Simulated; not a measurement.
## An electron started on one Th atom in Cs2ThCl6 (P-3m1)

Aim: find out whether an added electron stays on one Th atom in Cs2ThCl6 (P-3m1) by distorting the lattice there, how its energy compares with the band edge, and how the answer depends on the level of theory. The model is a cell of 54 host atoms.

Main program and level: unnamed code; plane-wave PAW DFT, PBEsol+U; relaxation of all atoms of a supercell at fixed charge in a uniform background.

In doubt: warnings of the run leave room for a lower electronic state, so energies may not be the lowest and differences between runs may mislead.

## (1) Starting point

The cell holds 54 atoms: 12 Cs, 6 Th and 36 Cl. Its edges and angles: a = 13.079 Å, b = 13.079 Å, c = 12.031 Å, α = 90.0°, β = 90.0°, γ = 120.0°. It derives from Cs2ThCl6 (space group P-3m1). Nearest the centre at fractional (0.667, 0.333, 0.500): Th36 at 0.00 Å, Cl14 at 2.79 Å, Cl51 at 2.79 Å, Cl48 at 2.79 Å, Cl18 at 2.79 Å, Cl53 at 2.79 Å, Cl12 at 2.79 Å, Cs6 at 4.64 Å. The cell carries charge −1.

Screening for the image-charge correction: ε∞ = (2.98, 2.98, 2.89), ε0 = (9.92, 9.92, 7.56), from a response run on this crystal (DFPT, PBEsol) at that run's own cell.

The cell's shortest repeat is 12.0 Å.

The centre named in tables marks the trial (one Th atom), and distances without another origin count from it. The distances above are those of the displaced start.

## (2) Relaxation with the electron, PBEsol+U (6 eV)

U stands in for exact exchange at the cost of a semilocal run. Since the answer hangs on its value, the start is relaxed again for each U. U acts on Th f 6.0 eV. A carrier doesn't trap itself from the perfect lattice, where equivalent sites compete, so the atoms around the trial site start displaced and the spin starts there. The total moment is locked to that of one carrier.

File qm1_M1_trap.U6relax/input.yaml:

```yaml
crystal:
  lattice:
    - [11.32664848, 6.53944355, 0.0]
    - [-11.32664848, 6.53944355, 0.0]
    - [0.0, 0.0, 12.031258]
  atoms:
    - { symbol: Cs, position: [0.0, 0.333333, 0.132404] }
    - { symbol: Cs, position: [0.333333, 0.0, 0.132404] }
    - { symbol: Cs, position: [0.666667, 0.666667, 0.132404] }
    - { symbol: Cs, position: [0.0, 0.666667, 0.367596] }
    - { symbol: Cs, position: [0.333333, 0.333333, 0.367596] }
    - { symbol: Cs, position: [0.666667, 0.0, 0.367596] }
    - { symbol: Th, position: [0.0, 0.0, 0.0] }
    - { symbol: Th, position: [0.333333, 0.666667, 0.0] }
    - { symbol: Th, position: [0.666667, 0.333333, 0.0] }
    - { symbol: Cl, position: [0.0, 0.170721, 0.378985] }
    - { symbol: Cl, position: [0.333333, 0.837387, 0.378985] }
    - { symbol: Cl, position: [0.666649, 0.511717, 0.373499] }
    - { symbol: Cl, position: [0.162613, 0.495946, 0.378985] }
    - { symbol: Cl, position: [0.4883, 0.154967, 0.373499] }
    - { symbol: Cl, position: [0.829279, 0.829279, 0.378985] }
    - { symbol: Cl, position: [0.170721, 0.0, 0.378985] }
    - { symbol: Cl, position: [0.504054, 0.666667, 0.378985] }
    - { symbol: Cl, position: [0.845051, 0.333316, 0.373499] }
    - { symbol: Cl, position: [0.0, 0.829279, 0.121015] }
    - { symbol: Cl, position: [0.333333, 0.495946, 0.121015] }
    - { symbol: Cl, position: [0.666667, 0.162613, 0.121015] }
    - { symbol: Cl, position: [0.170721, 0.170721, 0.121015] }
    - { symbol: Cl, position: [0.504054, 0.837387, 0.121015] }
    - { symbol: Cl, position: [0.837387, 0.504054, 0.121015] }
    - { symbol: Cl, position: [0.162613, 0.666667, 0.121015] }
    - { symbol: Cl, position: [0.495946, 0.333333, 0.121015] }
    - { symbol: Cl, position: [0.829279, 0.0, 0.121015] }
    - { symbol: Cs, position: [0.0, 0.333333, 0.632404] }
    - { symbol: Cs, position: [0.333333, 0.0, 0.632404] }
    - { symbol: Cs, position: [0.666667, 0.666667, 0.632404] }
    - { symbol: Cs, position: [0.0, 0.666667, 0.867596] }
    - { symbol: Cs, position: [0.333333, 0.333333, 0.867596] }
    - { symbol: Cs, position: [0.666667, 0.0, 0.867596] }
    - { symbol: Th, position: [0.0, 0.0, 0.5] }
    - { symbol: Th, position: [0.333333, 0.666667, 0.5] }
    - { symbol: Th, position: [0.666667, 0.333333, 0.5], spin: 1.0 }
    - { symbol: Cl, position: [0.0, 0.170721, 0.878985] }
    - { symbol: Cl, position: [0.333333, 0.837387, 0.878985] }
    - { symbol: Cl, position: [0.666667, 0.504054, 0.878985] }
    - { symbol: Cl, position: [0.162613, 0.495946, 0.878985] }
    - { symbol: Cl, position: [0.495946, 0.162613, 0.878985] }
    - { symbol: Cl, position: [0.829279, 0.829279, 0.878985] }
    - { symbol: Cl, position: [0.170721, 0.0, 0.878985] }
    - { symbol: Cl, position: [0.504054, 0.666667, 0.878985] }
    - { symbol: Cl, position: [0.837387, 0.333333, 0.878985] }
    - { symbol: Cl, position: [0.0, 0.829279, 0.621015] }
    - { symbol: Cl, position: [0.333333, 0.495946, 0.621015] }
    - { symbol: Cl, position: [0.666684, 0.154949, 0.626501] }
    - { symbol: Cl, position: [0.170721, 0.170721, 0.621015] }
    - { symbol: Cl, position: [0.504054, 0.837387, 0.621015] }
    - { symbol: Cl, position: [0.845033, 0.5117, 0.626501] }
    - { symbol: Cl, position: [0.162613, 0.666667, 0.621015] }
    - { symbol: Cl, position: [0.488283, 0.333351, 0.626501] }
    - { symbol: Cl, position: [0.829279, 0.0, 0.621015] }
  host:
    repeats: [1, 1, 2]
    atoms:
      - { symbol: Cs, position: [0.0, 0.333333, 0.264809] }
      - { symbol: Cs, position: [0.333333, 0.0, 0.264809] }
      # ... 25 more atoms of the perfect host
total_charge: -1
basis:
  ecutwfc: 420
  xc_grid: 2
hamiltonian:
  xc: pbesol
  hubbard: { sites: [{ species: Th, l: f, u_eff: 6.0 }] }
kpoints:
  mp_grid: { grid: [1, 1, 1] }
magnetization:
  spin_polarized: true
  initial_magnetization: 1
  spin_locking: { lock_magnetization: hard }
scf:
  occupations: { method: fixed }
  max_iter: 60
output:
  forces: true
  charged_corrections:
    epsilon: [2.98, 2.98, 2.89]
    static_epsilon: [9.92, 9.92, 7.56]
    defect_position: [0.666667, 0.333333, 0.5]
relax:
  f_tol: 0.025
  max_steps: 60
  random_displacement: { amplitude: 0.02, seed: 2034 }
checkpoint:
  write: "../qm1_M1_trap.U6relax.run"
  compress: false
  write_wavefunctions: true
  write_every: 100000
```

The run is started by

```bash
$ dft run input.yaml --threads 8 --pin off --max-ram 17899MiB --backend cpu --events-out ev --progress --plain --runs-dir out
```

Numbers of over 12 decimals in the logs are rounded to 6 here.

The program printed:

```text
[... repeated set-up lines and file paths are left out, and long positions are rounded to six places ...]
Cs: projections on atomic orbitals take those of the free atom [Kr 4d10] 5s2 5p6 6s1, of charge +0.00 (hamiltonian.pseudopotentials.projection_atoms); the dataset's partial waves leave at most 8.5e-6 of an orbital's norm unspanned inside its sphere
Th: projections on atomic orbitals take those of the free atom [Xe 4f14 5d10] 5f0 6s2 6p6 6d2 7s2, of charge +0.00 (hamiltonian.pseudopotentials.projection_atoms); [...]
Cl: projections on atomic orbitals take those of the free atom [Ne] 3s2 3p5, of charge +0.00 (hamiltonian.pseudopotentials.projection_atoms); the dataset's partial waves leave at most 2.1e-7 of an orbital's norm unspanned inside its sphere
Engine: dft, aarch64-unknown-linux-gnu
Pseudopotentials: kind: paw
Pseudopotential: Cs, paw, valence charge 9, recommended cutoff 420 eV (normal), Cs.paw
Pseudopotential: Th, paw, valence charge 12, recommended cutoff 420 eV (normal), Th.paw
Pseudopotential: Cl, paw, valence charge 7, recommended cutoff 420 eV (normal), Cl.paw
Functional definition: PBEsol
  exchange = pbesol_x
  correlation = pbesol_c
Crystal: 54 atoms, lattice volume = 1782.310 Å³
Basis set: ecut = 420 eV, 34841 PW (Γ), exchange–correlation on 180×180×162 points (8 copies of the dense FFT grid, shifted against one another)
Bands: 271, of which v1, the nominal top of the filled ones, is band 217 counted from 1 (216 counted from 0)
Symmetry: 1 space group operations
k-points: 1
Non-local potential: Cs, projectors of the file, l = 0: 3, l = 1: 2, l = 2: 2, l = 3: 2
Non-local potential: Th, projectors of the file, l = 0: 3, l = 1: 2, l = 2: 2, l = 3: 3
Non-local potential: Cl, projectors of the file, l = 0: 2, l = 1: 2, l = 2: 2
PAW form: soft (Blöchl's): semilocal exchange-correlation on the pseudo side does not see the compensation charge
PAW frozen core: Cs, regenerated for the run's functional, and the local potential with it (the file was generated under x = pbe(κ = 0.804, μ = 0.219515), c = pbe(β = 0.066725))
PAW frozen core: Th, regenerated for the run's functional, and the local potential with it (the file was generated under x = pbe(κ = 0.804, μ = 0.219515), c = pbe(β = 0.066725))
PAW frozen core: Cl, regenerated for the run's functional, and the local potential with it (the file was generated under x = pbe(κ = 0.804, μ = 0.219515), c = pbe(β = 0.066725))
PAW one-centre angular grid: Cs, 194 points (default); XC on 64 Gauss nodes
PAW one-centre angular grid: Th, 590 points (default); XC on 64 Gauss nodes
PAW one-centre angular grid: Cl, 110 points (default); XC on 64 Gauss nodes
Initial density: superposition of atomic densities (chi_scale 0.1, normalization cell, long waves kept (reshape's long-wave potential 0.03 eV rms))
Starting moments: Σ|m| = 1 μB on 1 of 54 sites
Initial wavefunctions: pseudopotential atomic-orbital guess
Functional: x = pbesol(κ = 0.804, μ = 0.123457), c = pbesol(β = 0.046)
SCF iter   1: F=—  HF=-183671.003429 eV  |F-HF|=—  |Δ(HF+E_count)|=         —  Δρ=1.82e-2 (↑1.79e-2 ↓1.82e-2)  dr2=4.97e1  dr2_m=9.21e-2  M=1.000 μB ∫|m|=1.119 μB  β_m=0.30  ethr=3.10e-3  ⟨swp⟩=6.0  Hψ=1706  notcnv=0  defer=104
preconditioner: auto → Resta (q_TF=auto, 2.155 Å⁻¹)  ε∞=4.0  [insulator: Δε(μ)=0.015 eV  Ē_g=9.614 eV  n_scr=302 (ndim 8)  ℏωp=16.7 eV  f_vac=0.000  ε∞_Penn≈4.0]
spin=Collinear: Resta preconditioning applied to the charge; magnetization (m = ρ↑ − ρ↓) channel mixes plain (no charge-response kernel on spin).
SCF iter   2: F=—  HF=-183660.933214 eV  |F-HF|=—  |Δ(HF+E_count)|=    1.01e1  Δρ=1.03e-2 (↑1.01e-2 ↓1.03e-2)  dr2=1.61e1  dr2_m=5.46e-2  M=1.000 μB ∫|m|=1.101 μB  β_m=0.47  ethr=3.10e-3  ⟨swp⟩=3.5  Hψ=818  notcnv=0  defer=103
SCF iter   3: F=—  HF=-183655.530903 eV  |F-HF|=—  |Δ(HF+E_count)|=    5.40e0  Δρ=3.21e-3 (↑3.19e-3 ↓3.21e-3)  dr2=2.17e0  dr2_m=6.68e-3  M=1.000 μB ∫|m|=1.126 μB  β_m=0.66  ethr=3.10e-3  ⟨swp⟩=3.0  Hψ=883  notcnv=0  defer=100
SCF iter   4: F=—  HF=-183654.798280 eV  |F-HF|=—  |Δ(HF+E_count)|=   7.33e-1  Δρ=2.92e-3 (↑2.92e-3 ↓1.14e-3)  dr2=1.08e0  dr2_m=2.95e-2  M=1.000 μB ∫|m|=1.150 μB  β_m=0.62  ethr=5.01e-4  ⟨swp⟩=4.0  Hψ=1244  notcnv=0  defer=104
SCF iter   5: F=—  HF=-183654.702667 eV  |F-HF|=—  |Δ(HF+E_count)|=   9.56e-2  Δρ=1.04e-3 (↑1.04e-3 ↓7.43e-4)  dr2=1.36e-1  dr2_m=2.50e-3  M=1.000 μB ∫|m|=1.122 μB  β_m=0.66  ethr=2.49e-4  ⟨swp⟩=4.5  Hψ=1326  notcnv=0  defer=105
SCF iter   6: F=—  HF=-183654.704876 eV  |F-HF|=—  |Δ(HF+E_count)|=   2.21e-3  Δρ=3.61e-4 (↑3.61e-4 ↓2.75e-4)  dr2=1.32e-2  dr2_m=2.61e-4  M=1.000 μB ∫|m|=1.120 μB  β_m=0.80  ethr=3.15e-5  ⟨swp⟩=4.0  Hψ=672  notcnv=0  defer=105
SCF iter   7: F=—  HF=-183654.710574 eV  |F-HF|=—  |Δ(HF+E_count)|=   5.70e-3  Δρ=1.14e-4 (↑1.14e-4 ↓7.42e-5)  dr2=1.41e-3  dr2_m=2.73e-5  M=1.000 μB ∫|m|=1.120 μB  β_m=0.80  ethr=3.05e-6  ⟨swp⟩=3.5  Hψ=845  notcnv=0  defer=105
SCF iter   8: F=—  HF=-183654.711014 eV  |F-HF|=—  |Δ(HF+E_count)|=   4.40e-4  Δρ=4.82e-5 (↑4.82e-5 ↓2.29e-5)  dr2=2.56e-4  dr2_m=7.63e-6  M=1.000 μB ∫|m|=1.120 μB  β_m=0.90  ethr=3.27e-7  ⟨swp⟩=3.0  Hψ=898  notcnv=0  defer=105
SCF iter   9: F=—  HF=-183654.711092 eV  |F-HF|=—  |Δ(HF+E_count)|=   7.85e-5  Δρ=2.68e-5 (↑2.68e-5 ↓8.87e-6)  dr2=5.06e-5  dr2_m=2.60e-6  M=1.000 μB ∫|m|=1.120 μB  β_m=0.95  ethr=5.91e-8  ⟨swp⟩=2.5  Hψ=873  notcnv=0  defer=105
iter 10 did not close the SCF: its close was put off for a magnetic moment that had not settled (scf_convergence_deferred on its scf_iter line)
SCF iter  10: F=-183654.711111 eV  HF=-183654.711109 eV  |F-HF|=1.76e-6  |Δ(HF+E_count)|=   1.74e-5  Δρ=2.06e-5 (↑2.06e-5 ↓3.92e-6)  dr2=1.20e-5  dr2_m=1.71e-6  M=1.000 μB ∫|m|=1.120 μB  β_m=0.98  ethr=3.61e-9  ⟨swp⟩=4.5  Hψ=1810  notcnv=0
iter 11 did not close the SCF: its close was put off for a magnetic moment that had not settled (scf_convergence_deferred on its scf_iter line)
SCF iter  11: F=-183654.711118 eV  HF=-183654.711117 eV  |F-HF|=8.78e-7  |Δ(HF+E_count)|=   7.96e-6  Δρ=2.17e-5 (↑2.17e-5 ↓2.84e-6)  dr2=1.26e-5  dr2_m=1.93e-6  M=1.000 μB ∫|m|=1.120 μB  β_m=0.99  ethr=2.77e-9  ⟨swp⟩=2.5  Hψ=1573  notcnv=0
iter 12 did not close the SCF: its close was put off for a magnetic moment that had not settled (scf_convergence_deferred on its scf_iter line)
SCF iter  12: F=-183654.711127 eV  HF=-183654.711125 eV  |F-HF|=1.41e-6  |Δ(HF+E_count)|=   7.78e-6  Δρ=2.28e-5 (↑2.28e-5 ↓2.83e-6)  dr2=1.34e-5  dr2_m=2.13e-6  M=1.000 μB ∫|m|=1.120 μB  β_m=0.99  ethr=2.77e-9  ⟨swp⟩=2.5  Hψ=1573  notcnv=0
[...]
[... the SCF cycles and remarks between the steps are left out from here to the last step ...]
relax step   2: F+E_penalty+E_count = -183655.02986260 eV  Δ(F+E_penalty+E_count) = -3.188e-1 eV  max|allowed force component| = 1.785e-1 eV/Å  Δτ_max = 0.0944 Å  (11 SCF iters, accepted)
relax step   3: F+E_penalty+E_count = -183655.08363622 eV  Δ(F+E_penalty+E_count) = -5.377e-2 eV  max|allowed force component| = 2.820e-2 eV/Å  Δτ_max = 0.0648 Å  (10 SCF iters, accepted)
SCF iter   1: F=—  HF=-183655.085012 eV  |F-HF|=—  |Δ(HF+E_count)|=         —  Δρ=2.81e-4 (↑2.81e-4 ↓2.64e-4)  dr2=7.59e-3  dr2_m=6.00e-5  M=1.000 μB ∫|m|=1.124 μB  β_m=0.30  ethr=9.38e-5  ⟨swp⟩=5.0  Hψ=905  notcnv=0  defer=105
SCF iter   2: F=—  HF=-183655.084501 eV  |F-HF|=—  |Δ(HF+E_count)|=   5.11e-4  Δρ=1.83e-4 (↑1.83e-4 ↓1.79e-4)  dr2=3.00e-3  dr2_m=2.02e-5  M=1.000 μB ∫|m|=1.124 μB  β_m=0.54  ethr=1.75e-6  ⟨swp⟩=2.0  Hψ=718  notcnv=0  defer=105
SCF iter   3: F=—  HF=-183655.083858 eV  |F-HF|=—  |Δ(HF+E_count)|=   6.43e-4  Δρ=5.68e-5 (↑5.68e-5 ↓4.52e-5)  dr2=3.04e-4  dr2_m=6.13e-6  M=1.000 μB ∫|m|=1.124 μB  β_m=0.56  ethr=6.93e-7  ⟨swp⟩=2.0  Hψ=743  notcnv=0  defer=101
SCF iter   4: F=—  HF=-183655.083849 eV  |F-HF|=—  |Δ(HF+E_count)|=   9.35e-6  Δρ=2.48e-5 (↑2.48e-5 ↓1.75e-5)  dr2=4.59e-5  dr2_m=1.52e-6  M=1.000 μB ∫|m|=1.124 μB  β_m=0.67  ethr=7.02e-8  ⟨swp⟩=2.5  Hψ=787  notcnv=0  defer=89
SCF iter   5: F=—  HF=-183655.084841 eV  |F-HF|=—  |Δ(HF+E_count)|=   9.93e-4  Δρ=1.06e-5 (↑1.06e-5 ↓5.88e-6)  dr2=7.42e-6  dr2_m=3.44e-7  M=1.000 μB ∫|m|=1.124 μB  β_m=0.77  ethr=1.06e-8  ⟨swp⟩=2.5  Hψ=793  notcnv=0  defer=88
SCF iter   6: F=—  HF=-183655.084844 eV  |F-HF|=—  |Δ(HF+E_count)|=   2.59e-6  Δρ=3.75e-6 (↑3.75e-6 ↓2.29e-6)  dr2=8.52e-7  dr2_m=3.93e-8  M=1.000 μB ∫|m|=1.124 μB  β_m=0.88  ethr=1.71e-9  ⟨swp⟩=2.0  Hψ=868  notcnv=0  defer=88
SCF iter   7: F=—  HF=-183655.084844 eV  |F-HF|=—  |Δ(HF+E_count)|=   4.59e-7  Δρ=1.30e-6 (↑1.30e-6 ↓8.64e-7)  dr2=1.82e-7  dr2_m=3.51e-9  M=1.000 μB ∫|m|=1.124 μB  β_m=0.90  ethr=1.97e-10  ⟨swp⟩=2.0  Hψ=882  notcnv=0  defer=88
SCF iter   8: F=-183655.084844 eV  HF=-183655.084844 eV  |F-HF|=4.28e-9  |Δ(HF+E_count)|=   1.91e-8  Δρ=4.36e-7 (↑4.36e-7 ↓3.06e-7)  dr2=2.08e-8  dr2_m=3.97e-10  M=1.000 μB ∫|m|=1.124 μB  ethr=2.31e-11  ⟨swp⟩=4.0  Hψ=1628  notcnv=0
SCF 4 converged in 8 iterations: F = -183655.084844 eV  dr2 = 2.08e-8
relax step   4: F+E_penalty+E_count = -183655.08484437 eV  Δ(F+E_penalty+E_count) = -1.208e-3 eV  max|allowed force component| = 1.179e-2 eV/Å  Δτ_max = 0.0217 Å  (8 SCF iters, accepted)
NSCF: frozen V_eff on 1 k-points
the band table was solved once a step of the walk had ended and its energy, with any forces and stress, was formed, with the checks that follow a solve (2190 applications of the Hamiltonian). They found nothing against the state; [...]
SCF converged after 8 iterations
Stability checked in part: among states of this total moment the steps that led to this state did not find it unstable. No probe was made; neither looks for a lower state of another moment (fixed_total_moment; see scf.lower_state_search)
Magnetization: 1.0000 μB (217.0000 up, 216.0000 down)
Absolute magnetization: 1.1312 μB (∫|ρ↑−ρ↓|, with the PAW one-centre terms)
Spin contamination: 0.0010 ħ² per cell (⟨S²⟩ above its minimum at these occupations)
Per-site moments (μB) at R_I (Å): [(0.0024571, 1.484364), (0.00246957, 1.488182), (0.00244771, 1.486517), [... 51 left out ...]
Free energy (F): -183655.084844 eV
Harris-Foulkes:  -183655.084844 eV  (|F-HF|=4.28e-9)
Internal energy: -183655.084844 eV  (E = F + TS)
E sigma→0 (E₀):  -183655.084844 eV
Fermi energy:    7.067338 (↑ 7.067338, ↓ 2.495058) eV
--- Per-component energies (eV) ---
  E_band       = -1932.262845
  E_kinetic    = 8856.552652
  E_local      = -15853.265744  (includes V_loc(G=0)·N_el)
  E_nonlocal   = 2345.595517
  E_hartree    = 5057.013464
  E_xc         = -8223.413023
  E_vxc        = -6973.139515  (∫ρ·V_xc dr)
  E_hubbard    = 6.810527  (on-site DFT+U / exact-exchange correction)
  E_vhub       = 6.529809  (the Hubbard potential's part of the band-sum identity)
  E_paw        = -154131.597730  (= ΣΔE_a)
  E_vpaw       = -428.565885  (= ΣTr[D̂ρ^β])
  E_aug_tail   = 0.003354  (compensation charges beyond the density's cutoff)
  E_ewald      = -21718.161310
  E_core_change = 5.377448  (= ΣΔE_core)
  E_smearing   = -0.000000  (= −TS)
  E_closure    = -0.000000  (closes the sum)
  E_deformation_potential = -11.184668  (in the stress; not in F)
  Σ components = -183655.084844   (vs F -183655.084844, Δ=0.00e0)
--- Forces (eV/Å), atoms counted from 1 ---
  atom   1  Cs    -0.00137934     0.00223498    -0.00198234
  atom   2  Cs     0.00141055     0.00221649    -0.00095879
  [... 3 atoms left out ...]
  atom   6  Cs     0.00399797    -0.00131530     0.00186274
  [... 5 atoms left out ...]
  atom  12  Cl    -0.00317178    -0.00037448     0.00421507
  [... 1 atom left out ...]
  atom  14  Cl     0.00949707     0.00323822    -0.00205244
  [... 3 atoms left out ...]
  atom  18  Cl     0.00334301    -0.01178712     0.00152710
  [... 9 atoms left out ...]
  atom  28  Cs    -0.00071886     0.00007854     0.00097454
  atom  29  Cs     0.00197510     0.00022468     0.00076311
  [... 6 atoms left out ...]
  atom  36  Th    -0.00138615    -0.00049024     0.00342701
  [... 11 atoms left out ...]
  atom  48  Cl     0.00130757     0.00153890    -0.00637276
  [... 2 atoms left out ...]
  atom  51  Cl    -0.00819410    -0.00562234    -0.00076955
  [... 1 atom left out ...]
  atom  53  Cl    -0.00053973     0.00980914    -0.00328864
  [... 1 atom left out ...]
  max |Σ_I F_I| component: 6.73e-6 eV/Å
--- Charged-cell corrections in eV (Makov–Payne, q = -1.000 e, ε = [9.920, 9.920, 7.560]) ---
  F (periodic)     = -183655.084844  (uncorrected; the corrections below are reported, never added to it)
  E_corr1          = +0.186474  (monopole, q²α_M/2ε̄L, of the cell on which ε is isotropic)
  F Makov-Payne    = -183654.898371  (F + E_corr1; no measured alignment; for a localised charge, not one spread in a band: unchecked)
  no potential alignment in this run, which stands beside a crystal: run the host's input off dft write-host-input, and read the two finished runs by dft place-levels (neither reads a slab, a wire or a sheet, whose cell leaves a vacuum)
--- Band table (eV) ---
  k-point 0 ↑: bands = ["-35.6625", "-35.6614", "-35.6601", "-35.6590", [... 263 left out ...] "9.1648", "9.1651", "9.1678", "9.1684"]
  k-point 0 ↓: bands = ["-35.6376", "-35.6362", "-35.6349", "-35.6336", [... 263 left out ...] "9.2012", "9.2028", "9.2110", "9.2115"]
Occupation matrices written to <dir>
--- The result so far, ahead of a search for a lower minimum behind the relaxation; the run's own can be another ---
--- Relaxed structure (4 steps of the walk, 4 accepted, 0 SCFs on fresh bases) ---
  F+E_penalty+E_count = -183655.08484437 eV   max|allowed force component| = 1.179e-2 eV/Å
  atoms:
    - { symbol: Cs, position: [-0.000148, 0.332763, 0.132184] }
    - { symbol: Cs, position: [0.332892, -0.000454, 0.132104] }
    [... 3 atoms left out ...]
    - { symbol: Cs, position: [0.666389, 0.000404, 0.367832] }
    [... 5 atoms left out ...]
    - { symbol: Cl, position: [0.667043, 0.505385, 0.375151] }
    [... 1 atom left out ...]
    - { symbol: Cl, position: [0.491180, 0.160388, 0.378524] }
    [... 3 atoms left out ...]
    - { symbol: Cl, position: [0.841623, 0.335514, 0.377941] }
    [... 9 atoms left out ...]
    - { symbol: Cs, position: [1.8284229476694946e-5, 0.332983, 0.631889] }
    - { symbol: Cs, position: [0.333179, -9.776219979615308e-5, 0.631988] }
    [... 6 atoms left out ...]
    - { symbol: Th, position: [0.666678, 0.333231, 0.499992] }
    [... 11 atoms left out ...]
    - { symbol: Cl, position: [0.666267, 0.160974, 0.624677] }
    [... 2 atoms left out ...]
    - { symbol: Cl, position: [0.841928, 0.506147, 0.621663] }
    [... 1 atom left out ...]
    - { symbol: Cl, position: [0.491929, 0.331349, 0.622118] }
    [... 55 atoms left out ...]
```

Wall time 2.1 min (8 threads of Arm Neoverse V1, shared host); peak memory 3 GiB.

Step by step:

| step | energy less that of the first step (eV) | largest force component (eV/Å) |
| --- | --- | --- |
| 1 | 0.0000 | 0.4384 |
| 2 | -0.3188 | 0.1785 |
| 3 | -0.3726 | 0.0282 |
| 4 | -0.3738 | 0.0118 |

The atoms that moved most (Å, from the sites as typed, ahead of the random displacement):

| atom | dx | dy | dz | length |
| --- | --- | --- | --- | --- |
| Cl14 | -0.030 | 0.056 | 0.061 | 0.088 |
| Cl12 | 0.075 | -0.037 | 0.020 | 0.086 |
| Cl48 | -0.074 | 0.038 | -0.021 | 0.086 |
| Cl18 | -0.065 | -0.007 | 0.054 | 0.085 |
| Cl51 | 0.026 | -0.055 | -0.058 | 0.084 |
| Cl53 | 0.063 | 0.012 | -0.052 | 0.082 |
| Cl10 | -0.014 | 0.009 | -0.050 | 0.053 |
| Cl25 | -0.019 | -0.047 | 0.013 | 0.052 |

The moves above count from the input, in which the atoms at the trial site were already displaced.

The atoms nearest to the centre after the run:

| atom | distance (Å) |
| --- | --- |
| Th36 | 0.001 |
| Cl12 | 2.703 |
| Cl48 | 2.706 |
| Cl53 | 2.706 |
| Cl51 | 2.706 |
| Cl18 | 2.707 |
| Cl14 | 2.707 |
| Cs30 | 4.628 |
| Cs6 | 4.634 |
| Cs29 | 4.641 |
| Cs28 | 4.642 |
| Cs4 | 4.642 |
| Cs5 | 4.643 |

The sizes of the moments in the atoms' spheres add to about 0.3 μB, shared by about 12 atoms in effect: the carrier has spread out.

(Continued in part 2 of 2.)

[Logs are printed without paths, hosts, clocks, repeated set-up lines and the standing remarks that a program may print on its own settings, such as how far it seeks lower states.]

[Hosts, paths, dates, database ids (printed as entryN), source tags and the programs' standing remarks are cut or masked in the printed files.]

[For some hosts the program warned that the k-mesh of the response run may be too coarse for force constants and the static dielectric constant; such warnings are not shown here.]
